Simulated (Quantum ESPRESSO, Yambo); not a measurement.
# Excitons of SnS2 (P-3m1): kernels and approximations, part 3 of 4

Aim: follow the lowest exciton of SnS2 (P-3m1) as the mesh is refined.

Quantum ESPRESSO 7.5 and Yambo 5.3.0; PBE and many-body steps on it, plane waves. Known limits of the many-body steps: not at the basis limit; no spin-orbit coupling; coarse k mesh; bindings not settled in the k mesh.

So far. Step 8 (Triplet (no exchange term)): The lowest triplet lies at 2.488 eV; without spin-orbit coupling triplets are dark, so no spectrum is read. Step 9 (Empty states on the mesh, 6×6×4 mesh, 32 bands): On this mesh the gap is 1.444 eV.

### 11. k mesh (6×6×4)

This step: Bethe-Salpeter equation on PBE with a scissors shift, plane waves, norm-conserving pseudopotentials.

Input file bse6.in:

```
optics
bss
bse
em1s
dipoles
rim_cut
RandQpts= 1000000
RandGvec= 1 RL
Chimod= "HARTREE"
BSKmod= "SEX"
BSEmod= "resonant"
BSSmod= "d"
BSENGexx= 20 Ry
BSENGBlk= 4 Ry
% BSEQptR
 1 | 1 |
%
% BSEBands
 13 | 18 |
%
% BEnRange
 0 | 5 | eV
%
% BDmRange
 0.1 | 0.1 | eV
%
BEnSteps= 101
% BLongDir
 1 | 0 | 0 |
%
% BndsRnXs
 5 | 32 |
%
NGsBlkXs= 4 Ry
% LongDrXs
 1 | 1 | 1 |
%
% KfnQP_E
 0.911 | 1.0 | 1.0 |
%
WRbsWF
FFTGvecs= 38 Ry
```

Command:

```sh
> OMP_NUM_THREADS=1 mpirun -n 8 yambo -F bse6.in -J bse6 -C bse6 > bse6.log
```

The program printed:

```text
 Yambo, version 5.3.0

 [02] CORE Variables Setup
 =========================

  [... cell, symmetries and grids as in the set-up ...]

  [02.05] Energies & Occupations
  ==============================

  [X] === General ===
  [X] Electronic Temperature                        :  0.000000  0.000000 [eV K]
  [X] Bosonic    Temperature                        :  0.000000  0.000000 [eV K]
  [X] Finite Temperature mode                       : no
  [X] El. density                                   :  0.50124E+24 [cm-3]
  [X] Fermi Level                                   :  7.443394 [eV]

  [X] === Gaps and Widths ===
  [X] Conduction Band Min                           :  1.444299 [eV]
  [X] Valence Band Max                              :  0.000000 [eV]
  [X] Filled Bands                                  :  17
  [X] Empty Bands                                   :   18   32
  [X] Direct Gap                                    :  1.885129 [eV]
  [X] Direct Gap localized at k                     :  11
  [X] Indirect Gap                                  :  1.444299 [eV]
  [X] Indirect Gap between kpts                     :   1  11
  [X] Last valence band width                       :  1.427714 [eV]
  [X] 1st conduction band width                     :  1.684421 [eV]

 [03] Transferred momenta grid and indexing
 ==========================================

 [BZ sampling] Q-grid is User defined and/or read from the database

 IBZ Q-points                                      :  24
 BZ  Q-points                                      :  144

 K/Q-points units:
 rlu = crystal or reduced units; cc = cartesian coordinates; iku = interal k-units

 Q [ 1]         [rlu]:  0.000000  0.000000  0.000000
 Q [ 2]         [rlu]:  0.000000  0.000000  0.250000
[...]
X band range                                     :    5   32
  X e/h energy range                               : -1.000000 -1.000000 [eV]
  X Time ordering                                  : T
  X Hxc Kernel                                     : HARTREE
  X Drude frequency                                :  0.000000  0.000000
  X poles                                          :  100.0000 [o/o]
  RL vectors in the sum                            :  1809
  [r,Vnl] included                                 : yes
  Field direction                                  :  0.577350E-5  0.577350E-5  0.577350E-5
  BZ energy Double Grid                            : no
  BZ energy DbGd points                            : 0
  BZ Q point size factor                           : -1.000000
  X Optical Averaged directions                    : none

 [08] Bethe Salpeter Equation driver
 ===================================

  [08.01] Bethe Salpeter Equation @q1
  ===================================

   [08.01.01] Transition pre-analysis @q1
   ======================================

   [08.01.02] Transition Groups build-up @q1
   =========================================

   [BSK] Transition groups (total):   96
   [BSK] Size (resonant):   720
   [BSK]         (total):   720
   [BSK] N. of matrices :  1

   [08.01.03] Loading Dipoles @q1
   ==============================

   [08.01.04] Independent Particles properties @q1
   ===============================================

   ==========================================================

   [BSE] Exchange components :   699
   [BSE] Correlation components :    73   439

    [08.01.05.01] Screened interaction header I/O
    =============================================

    [08.01.05.02] Main kernel loop
    ==============================

    [08.01.05.03] Wave-Function Phases
    ==================================

    [BSE] WF phases found       :  76.38889 [o/o]

   [08.01.06] BSE solver(s) @q1
   ============================

   [SLK-Digonalization]  Pools        :  2
   [SLK-Digonalization]  BLACS grid   :  2  2

   [08.01.07] Diago Solver @q1
   ===========================

 [11] Game Over & Game summary
```

The job ended (8 MPI ranks of Arm Neoverse V1, shared host).

This step gave:

```
transitions in the window                                      : 720
direct gap of the transition levels                            : 2.796 eV
lowest state                                                   : 2.464 eV
first strong exciton (over a fiftieth of the strongest listed) : 2.601 eV
binding of the lowest state below the direct gap               : 0.3324 eV
Coulomb term of one mesh cell                                  : 0.2481 eV
```

The binding is 1.3 times the screened Coulomb term of one mesh cell (0.25 eV), so it is not shown settled.

The lowest state lies at 2.464 eV, 0.332 eV under the direct gap.

### 12. Triplet (no exchange term)

bse7.in, as its differences from bse6.in of step 11:

```diff
@@ -12,3 +12,3 @@
 BSSmod= "d"
-BSENGexx= 20 Ry
+BSENGexx= 1 RL
 BSENGBlk= 4 Ry
```

Command:

```sh
> OMP_NUM_THREADS=1 mpirun -n 8 yambo -F bse7.in -J bse7,bse6_W -C bse7 > bse7.log
```

The program printed:

```text
 Yambo, version 5.3.0

 [02] CORE Variables Setup
 =========================

  [... cell, symmetries and grids as in the set-up ...]

  [02.05] Energies & Occupations
  ==============================

  [X] === General ===
  [X] Electronic Temperature                        :  0.000000  0.000000 [eV K]
  [X] Bosonic    Temperature                        :  0.000000  0.000000 [eV K]
  [X] Finite Temperature mode                       : no
  [X] El. density                                   :  0.50124E+24 [cm-3]
[...]
=========================================

  [WARNING] [r,Vnl^pseudo] included in position and velocity dipoles.

  [WARNING] In case H contains other non local terms, these are neglected

 [07] Static Dielectric Matrix
 =============================

    [08.01.05.02] Main kernel loop
    ==============================

    [08.01.05.03] Wave-Function Phases
    ==================================

    [BSE] WF phases found       :  76.38889 [o/o]

   [08.01.06] BSE solver(s) @q1
   ============================

   [SLK-Digonalization]  Pools        :  2
   [SLK-Digonalization]  BLACS grid   :  2  2

   [08.01.07] Diago Solver @q1
   ===========================

 [11] Game Over & Game summary
```

The lowest triplet lies at 2.426 eV; without spin-orbit coupling triplets are dark, so no spectrum is read.

### 13. Empty states on the mesh, 9×9×6 mesh, 32 bands

This step: Quantum ESPRESSO 7.5; DFT, PBE, plane waves, norm-conserving pseudopotentials.

Input file pw.in:

```
&control
  calculation = 'nscf'
  prefix = 'x'
  outdir = 'o'
  pseudo_dir = 'pseudo'
/
&system
  ibrav = 0
  nat = 3
  ntyp = 2
  ecutwfc = 84.0
  nbnd = 32
  force_symmorphic = .true.
/
&electrons
  conv_thr = 1e-9
  electron_maxstep = 80
  diago_full_acc = .true.
  diago_thr_init = 5e-6
/
ATOMIC_SPECIES
  Sn 118.71 Sn.upf
  S 32.06 S.upf
CELL_PARAMETERS angstrom
  3.6455998776 0.0000000284 0.0000000000
  -1.8227999634 3.1571820918 0.0000000000
  0.0000000000 0.0000000000 5.8934000000
ATOMIC_POSITIONS crystal
  Sn 0.0000000000 0.0000000000 0.0000000000
  S 0.3333333333 0.6666666667 0.2527495428
  S 0.6666666667 0.3333333333 0.7472504572
K_POINTS automatic
  9 9 6 0 0 0
```

Command:

```sh
> OMP_NUM_THREADS=1 mpirun -n 8 pw.x -nk 4 -in pw.in > pw.out
```

The program printed:

```text
[banner, memory and clock lines left out]
Program PWSCF v.7.5 starts

     Atomic positions and unit cell read from directory:
     o/x.save/

     Message from routine setup:
     using ibrav=0 with symmetry is DISCOURAGED, use correct ibrav instead

     bravais-lattice index     =            0
     lattice parameter (alat)  =       6.8892  a.u.
     unit-cell volume          =     457.7530 (a.u.)^3
     number of atoms/cell      =            3
     number of atomic types    =            2
     number of electrons       =        34.00
[...]
7.4434   9.3638  11.1719  12.9221  12.9221  16.3131  16.9771  16.9771
[...]
k = 0.0000 0.0000 0.1031 (  5883 PWs)   bands (ev):

[...]
k = 0.0000 0.0000 0.2062 (  5912 PWs)   bands (ev):

[...]
7.2420  10.3401  11.2251  12.7195  12.7195  16.1857  16.5247  16.5247
    17.4376  19.5499  19.5499  19.6081  20.3157  20.5155  20.5155  23.4861

          k = 0.0000 0.0000-0.3093 (  5936 PWs)   bands (ev):

     [... further k-points ...]

     highest occupied, lowest unoccupied level (ev):     7.4548    8.8023

     XML data file, pseudopotentials, collected wavefunctions
```

Elapsed: 13 s, on 8 MPI ranks; peak memory 0.45 GiB; 100 s of CPU time.

This step gave:

| Quantity | Value |
| --- | --- |
| gap | 1.348 eV |
| k of the valence top | 0.1111, 0.1111, 0 |
| k of the conduction bottom | 0, 0.4444, 0.3333 |
| least direct gap | 1.888 eV |
| k points computed | 62 |
| lowest point of the top converged band, above the valence top | 14.12 eV |

On this mesh the gap is 1.348 eV.

### 14. Conversion and set-up

This step: Yambo 5.3.0; conversion and set-up on PBE, plane waves, norm-conserving pseudopotentials.

Command:

```sh
> (cd o/x.save; p2y > p2y.log; mv SAVE ../..); yambo > setup.log
```

The program printed:

```text
 Yambo, version 5.3.0

 [02] CORE Variables Setup
 =========================

  [02.01] Unit cells
  ==================

  Cell kind             :  HCP
  Atoms in the cell     :  Sn  S
  number of Sn atoms    :  1
  number of S  atoms    :  2

  List of atomic masses
  Mass of Sn    :  118.7100
  Mass of S     :  32.06000

  List of atomic coordinates    : [cc]
  Sn1       :  0.000000  0.000000  0.000000  order 1
  S1       : -0.313360E-7   3.97747      2.81485     order 2
  S2       :  3.444593  1.988737  8.322063  order 3

[...]
Q [ 1]         [rlu]:  0.000000  0.000000  0.000000
 Q [ 2]         [rlu]:  0.000000  0.000000  0.166667
 Q [ 3]         [rlu]:  0.000000  0.000000  0.333333
[...]
Q [ 8]         [rlu]:  0.23822E-16  0.11111     -0.50000
 Q [ 9]         [rlu]:  0.47643E-16  0.22222       0.0000
 Q [10]         [rlu]:  0.47643E-16  0.22222      0.16667
     [... 38 further rows ...]
 Q [49]         [rlu]:  0.23822E-16  0.11111     -0.16667
 Q [50]         [rlu]:  0.23822E-16  0.11111     -0.33333

 Remaining 12 points informations can be written running with -fatlog

  [03.01] X indexes
  =================

   [03.01.01] Sigma indexes
   ========================

 [06] Game Over & Game summary
```

Hardware: 1 MPI rank.

### 15. k mesh (9×9×6)

This step: Bethe-Salpeter equation on PBE with a scissors shift, plane waves, norm-conserving pseudopotentials.

bse9.in, as its differences from bse7.in of step 12:

```diff
@@ -12,3 +12,3 @@
 BSSmod= "d"
-BSENGexx= 1 RL
+BSENGexx= 20 Ry
 BSENGBlk= 4 Ry
```

Command:

```sh
> OMP_NUM_THREADS=1 mpirun -n 8 yambo -F bse9.in -J bse9 -C bse9 > bse9.log
```

The program printed:

```text
 Yambo, version 5.3.0

 [02] CORE Variables Setup
 =========================

  [... cell, symmetries and grids as in the set-up ...]

  [02.05] Energies & Occupations
  ==============================

  [X] === General ===
  [X] Electronic Temperature                        :  0.000000  0.000000 [eV K]
  [X] Bosonic    Temperature                        :  0.000000  0.000000 [eV K]
  [X] Finite Temperature mode                       : no
  [X] El. density                                   :  0.50124E+24 [cm-3]
[...]
==========================================================

   [BSE] Exchange components :   699
   [BSE] Correlation components :    73   439

    [08.01.05.01] Screened interaction header I/O
    =============================================

    [08.01.05.02] Main kernel loop
    ==============================

    [08.01.05.03] Wave-Function Phases
    ==================================

    [BSE] WF phases found       :  88.08244 [o/o]

   [08.01.06] BSE solver(s) @q1
   ============================

   [SLK-Digonalization]  Pools        :  2
   [SLK-Digonalization]  BLACS grid   :  2  2

   [08.01.07] Diago Solver @q1
   ===========================

 [11] Game Over & Game summary
```

This step gave:

```
transitions in the window                                      : 2430
direct gap of the transition levels                            : 2.799 eV
lowest state                                                   : 2.529 eV
first strong exciton (over a fiftieth of the strongest listed) : 2.629 eV
binding of the lowest state below the direct gap               : 0.2701 eV
Coulomb term of one mesh cell                                  : 0.1726 eV
```

The binding is 1.6 times the screened Coulomb term of one mesh cell (0.17 eV), so it is not shown settled.

The lowest state lies at 2.529 eV, 0.270 eV under the direct gap.

### 16. Triplet (no exchange term)

bse10.in, as its differences from bse9.in of step 15:

```diff
@@ -12,3 +12,3 @@
 BSSmod= "d"
-BSENGexx= 20 Ry
+BSENGexx= 1 RL
 BSENGBlk= 4 Ry
```

Command:

```sh
> OMP_NUM_THREADS=1 mpirun -n 8 yambo -F bse10.in -J bse10,bse9_W -C bse10 > bse10.log
```

The program printed:

```text
 Yambo, version 5.3.0

 [02] CORE Variables Setup
 =========================

  [... cell, symmetries and grids as in the set-up ...]

  [02.05] Energies & Occupations
  ==============================

  [X] === General ===
  [X] Electronic Temperature                        :  0.000000  0.000000 [eV K]
  [X] Bosonic    Temperature                        :  0.000000  0.000000 [eV K]
  [X] Finite Temperature mode                       : no
  [X] El. density                                   :  0.50124E+24 [cm-3]
[...]
=========================================

  [WARNING] [r,Vnl^pseudo] included in position and velocity dipoles.

  [WARNING] In case H contains other non local terms, these are neglected

 [07] Static Dielectric Matrix
 =============================

    [08.01.05.02] Main kernel loop
    ==============================

    [08.01.05.03] Wave-Function Phases
    ==================================

    [BSE] WF phases found       :  88.08244 [o/o]

   [08.01.06] BSE solver(s) @q1
   ============================

   [SLK-Digonalization]  Pools        :  2
   [SLK-Digonalization]  BLACS grid   :  2  2

   [08.01.07] Diago Solver @q1
   ===========================

 [11] Game Over & Game summary
```

Hardware: 8 MPI ranks.

The lowest triplet lies at 2.488 eV; without spin-orbit coupling triplets are dark, so no spectrum is read.

### 17. Empty states on the mesh, 12×12×6 mesh, 32 bands

This step: Quantum ESPRESSO 7.5; DFT, PBE, plane waves, norm-conserving pseudopotentials.

pw.in, as its differences from that of step 13:

```diff
@@ -32,2 +32,2 @@
 K_POINTS automatic
-  9 9 6 0 0 0
+  12 12 6 0 0 0
```

Command:

```sh
> OMP_NUM_THREADS=1 mpirun -n 8 pw.x -nk 4 -in pw.in > pw.out
```

The program printed:

```text
[banner, memory and clock lines left out]
Program PWSCF v.7.5 starts

     Atomic positions and unit cell read from directory:
     o/x.save/

     Message from routine setup:
     using ibrav=0 with symmetry is DISCOURAGED, use correct ibrav instead

     bravais-lattice index     =            0
     lattice parameter (alat)  =       6.8892  a.u.
     unit-cell volume          =     457.7530 (a.u.)^3
     number of atoms/cell      =            3
     number of atomic types    =            2
     number of electrons       =        34.00
[...]
3        S      tau(   3) = (   0.5000000   0.2886751   1.2079894  )

     number of k points=   100

     Number of k-points >= 100: set verbosity='high' to print them.

     Dense  grid:    47651 G-vectors     FFT dimensions: (  45,  45,  72)

     The potential is recalculated from file :
     o/x.save/charge-density

     Starting wfcs are   21 randomized atomic wfcs +   11 random wfcs

     Band Structure Calculation

     End of band structure calculation

     Number of k-points >= 100: set verbosity='high' to print the bands.

     highest occupied, lowest unoccupied level (ev):     7.4735    8.8324

     XML data file, pseudopotentials, collected wavefunctions
```

Run time: 19 s. Hardware: 8 MPI ranks; peak memory 0.45 GiB.

Numbers from this step:

- gap: 1.359 eV
- k of the valence top: 0.0833, 0.0833, 0
- k of the conduction bottom: 0, 0.4167, 0.3333
- least direct gap: 1.907 eV
- k points computed: 100
- lowest point of the top converged band, above the valence top: 14.10 eV

On this mesh the gap is 1.359 eV.

### 18. Conversion and set-up

This step: Yambo 5.3.0; conversion and set-up on PBE, plane waves, norm-conserving pseudopotentials.

Command:

```sh
> (cd o/x.save; p2y > p2y.log; mv SAVE ../..); yambo > setup.log
```

The program printed:

```text
 Yambo, version 5.3.0

 [02] CORE Variables Setup
 =========================

  [02.01] Unit cells
  ==================

  Cell kind             :  HCP
  Atoms in the cell     :  Sn  S
  number of Sn atoms    :  1
  number of S  atoms    :  2

  List of atomic masses
  Mass of Sn    :  118.7100
  Mass of S     :  32.06000

  List of atomic coordinates    : [cc]
  Sn1       :  0.000000  0.000000  0.000000  order 1
  S1       : -0.313360E-7   3.97747      2.81485     order 2
  S2       :  3.444593  1.988737  8.322063  order 3

[...]
BZ  Q-points                                      :   864

 K/Q-points units:
 rlu = crystal or reduced units; cc = cartesian coordinates; iku = interal k-units

 Q [  1]        [rlu]:  0.000000  0.000000  0.000000
 Q [  2]        [rlu]:  0.000000  0.000000  0.166667
 Q [  3]        [rlu]:  0.000000  0.000000  0.333333
[...]
[... 38 further rows ...]
 Q [ 49]        [rlu]:  0.166667  0.166667  0.000000
 Q [ 50]        [rlu]:  0.166667  0.166667  0.166667

 Remaining 50 points informations can be written running with -fatlog

  [03.01] X indexes
  =================

   [03.01.01] Sigma indexes
   ========================

 [06] Game Over & Game summary
```

### 19. k mesh (12×12×6)

This step: Bethe-Salpeter equation on PBE with a scissors shift, plane waves, norm-conserving pseudopotentials.

bse12.in, as its differences from bse10.in of step 16:

```diff
@@ -12,3 +12,3 @@
 BSSmod= "d"
-BSENGexx= 1 RL
+BSENGexx= 20 Ry
 BSENGBlk= 4 Ry
@@ -18,3 +18,3 @@
 % BSEBands
- 13 | 18 |
+ 14 | 18 |
 %
```

Command:

```sh
> OMP_NUM_THREADS=1 mpirun -n 8 yambo -F bse12.in -J bse12 -C bse12 > bse12.log
```

The program printed:

```text
 Yambo, version 5.3.0

 [02] CORE Variables Setup
 =========================

  [... cell, symmetries and grids as in the set-up ...]

  [02.05] Energies & Occupations
  ==============================

  [X] === General ===
  [X] Electronic Temperature                        :  0.000000  0.000000 [eV K]
  [X] Bosonic    Temperature                        :  0.000000  0.000000 [eV K]
  [X] Finite Temperature mode                       : no
  [X] El. density                                   :  0.50124E+24 [cm-3]
[...]
==========================================================

   [BSE] Exchange components :   699
   [BSE] Correlation components :    73   439

    [08.01.05.01] Screened interaction header I/O
    =============================================

    [08.01.05.02] Main kernel loop
    ==============================

    [08.01.05.03] Wave-Function Phases
    ==================================

    [BSE] WF phases found       :  91.06667 [o/o]

   [08.01.06] BSE solver(s) @q1
   ============================

   [SLK-Digonalization]  Pools        :  2
   [SLK-Digonalization]  BLACS grid   :  2  2

   [08.01.07] Diago Solver @q1
   ===========================

 [11] Game Over & Game summary
```

Numbers from this step:

* transitions in the window: 3456
* direct gap of the transition levels: 2.818 eV
* lowest state: 2.559 eV
* first strong exciton (over a fiftieth of the strongest listed): 2.666 eV
* binding of the lowest state below the direct gap: 0.2585 eV
* Coulomb term of one mesh cell: 0.1432 eV

The binding is 1.8 times the screened Coulomb term of one mesh cell (0.14 eV), so it is not shown settled.

The lowest state lies at 2.559 eV, 0.258 eV under the direct gap.

The window of bands is narrower than in the first exciton run, so this row is not like for like with it.

(Continued in part 4 of 4.)

[Paths, hosts, dates, memory and timing lines, banners, echoed tables and standing remarks are left out of the program output.]

[Logs are printed without paths, hosts, clocks, repeated set-up lines and the standing remarks that a program may print on its own settings, such as how far it seeks lower states.]

[Runs of the session that timed out or met a known fault of the program may be left out.]

[Hosts, paths, dates, database ids (printed as entryN), source tags and the programs' standing remarks are cut or masked in the printed files.]
